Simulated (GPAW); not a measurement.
Consider TiZnO3 (R-3).

```cif
data_structure
_symmetry_space_group_name_H-M 'P 1'
_symmetry_Int_Tables_number 1
_cell_length_a 5.5506
_cell_length_b 5.5506
_cell_length_c 5.5506
_cell_angle_alpha 55.038
_cell_angle_beta 55.038
_cell_angle_gamma 55.038
_cell_volume 106.96
loop_
_atom_site_label
_atom_site_type_symbol
_atom_site_fract_x
_atom_site_fract_y
_atom_site_fract_z
_atom_site_occupancy
Zn1 Zn 0.36068 0.36068 0.36068 1
Zn2 Zn 0.63932 0.63932 0.63932 1
Ti3 Ti 0.14560 0.14560 0.14560 1
Ti4 Ti 0.85440 0.85440 0.85440 1
O5 O 0.77646 0.43677 0.05050 1
O6 O 0.43677 0.05050 0.77646 1
O7 O 0.05050 0.77646 0.43677 1
O8 O 0.56323 0.94950 0.22354 1
O9 O 0.22354 0.56323 0.94950 1
O10 O 0.94950 0.22354 0.56323 1
```

Absorber: atom 1, with 3 O at 2.05 Å and 3 O at 2.26 Å (distorted octahedral, site symmetry 3). Method: GPAW, LDA, full core hole (charged cell), 10-atom cell with 5.1 Å between holes, 5×5×5 k points, dipole transitions, Gaussian full width 1.67 eV up to 4 eV, rising linearly to 3.5 eV at 25 eV.

Question: What does the Zn K edge look like?

Main maxima up to 30 eV above the zero (height): 6.8 eV (3.02) and 12.2 eV (1.12). A K edge sees empty p states on the absorber. The total-energy difference plus the lowest empty eigenvalue puts the zero at 9672.18 eV. One term is added: -30.82 eV, since the hole is spin-paired here and a spin-polarised one costs that much less in the free atom (computed apart). The photon energy is then 9641.36 eV. The tabulated edge of the element is 9659 eV. The functional and the charged cell's background leave an error in such absolute values: in the free atom LDA prices this hole 19.1 eV below PBE (computed apart), and PBE is itself good to a few eV.

The Zn K spectrum (energy from the lowest empty level; intensity scaled to a mean of 1 over the first 20 eV; polarised curves are means over the symmetry-equivalent atoms):

```csv
E (eV),isotropic,ε ⊥ c,ε ∥ c
-2.0,0.00,0.00,0.00
-1.5,0.00,0.00,0.00
-1.0,0.01,0.01,0.01
-0.5,0.04,0.05,0.04
0.0,0.10,0.11,0.10
0.5,0.17,0.18,0.17
1.0,0.21,0.20,0.21
1.5,0.19,0.18,0.19
2.0,0.18,0.19,0.16
2.5,0.23,0.25,0.18
3.0,0.29,0.31,0.24
3.5,0.30,0.29,0.32
4.0,0.30,0.21,0.48
4.5,0.45,0.22,0.91
5.0,0.86,0.43,1.73
5.5,1.55,1.00,2.66
6.0,2.33,1.93,3.14
6.5,2.88,2.90,2.86
7.0,2.99,3.38,2.22
7.5,2.63,3.07,1.76
8.0,2.13,2.37,1.64
8.5,1.77,1.79,1.73
9.0,1.59,1.51,1.74
9.5,1.43,1.38,1.53
10.0,1.25,1.27,1.21
10.5,1.10,1.17,0.97
11.0,1.05,1.12,0.91
11.5,1.08,1.12,1.00
12.0,1.12,1.12,1.11
12.5,1.11,1.09,1.15
13.0,1.07,1.05,1.10
13.5,1.01,1.03,0.96
14.0,0.95,1.02,0.80
14.5,0.88,1.00,0.65
15.0,0.81,0.95,0.54
15.5,0.74,0.87,0.47
16.0,0.67,0.78,0.44
16.5,0.62,0.71,0.44
17.0,0.59,0.65,0.46
17.5,0.57,0.61,0.49
18.0,0.57,0.59,0.54
18.5,0.57,0.57,0.59
19.0,0.57,0.55,0.62
19.5,0.57,0.53,0.65
20.0,0.57,0.53,0.65
20.5,0.57,0.54,0.64
21.0,0.57,0.55,0.61
21.5,0.57,0.57,0.56
22.0,0.56,0.59,0.52
22.5,0.55,0.59,0.47
23.0,0.53,0.58,0.44
23.5,0.52,0.57,0.42
24.0,0.51,0.55,0.43
24.5,0.51,0.53,0.45
25.0,0.51,0.53,0.49
25.5,0.53,0.53,0.53
26.0,0.56,0.55,0.57
26.5,0.58,0.57,0.59
27.0,0.60,0.60,0.60
27.5,0.61,0.62,0.59
28.0,0.60,0.62,0.57
28.5,0.60,0.62,0.55
29.0,0.58,0.61,0.54
29.5,0.58,0.60,0.54
30.0,0.58,0.59,0.55
30.5,0.59,0.59,0.58
31.0,0.60,0.59,0.63
31.5,0.63,0.60,0.69
32.0,0.66,0.61,0.75
```

The script folds with a Gaussian, whereas the core hole's own line is a Lorentzian, so the onset is too steep and the first peak too high. The holes are only 5.1 Å apart, so the shape is probably not converged with cell size; no larger cell was run here. The mesh is coarse (0.33 Å⁻¹ between points), so small maxima may be mesh ripples. The structure is a computed Materials Project entry and may be a hypothetical form.

Measured cost of the runs behind these results (GPAW, LDA, TiZnO3, 10 atoms, cutoff 500 eV), all on 4 MPI ranks of Intel Xeon 6975P-C (Granite Rapids), shared host:

| run | k-mesh | spectrum's k-mesh | empty bands | core hole | wall time |
| --- | --- | --- | --- | --- | --- |
| SCF | 6×6×6 | – | – | – | 82 s |
| core-level spectrum | 5×5×5 | 5×5×5 | 77 | FCH | 1.8 min |

[Banner, clock and machine lines of the logs are left out without a mark of their own.]

[Logs are printed without paths, hosts, clocks, repeated set-up lines and the standing remarks that a program may print on its own settings, such as how far it seeks lower states.]

[Hosts, paths, dates, database ids (printed as entryN), source tags and the programs' standing remarks are cut or masked in the printed files.]

[Lists of maxima count a maximum above −3 eV only where it reaches 4 % of the highest in the window and stands out from its surroundings by 2 % of it (1.5 % where it reaches 55 %); shoulders and weaker maxima are passed over, and of the rest the first, up to two pre-edge ones and the few strongest are named.]
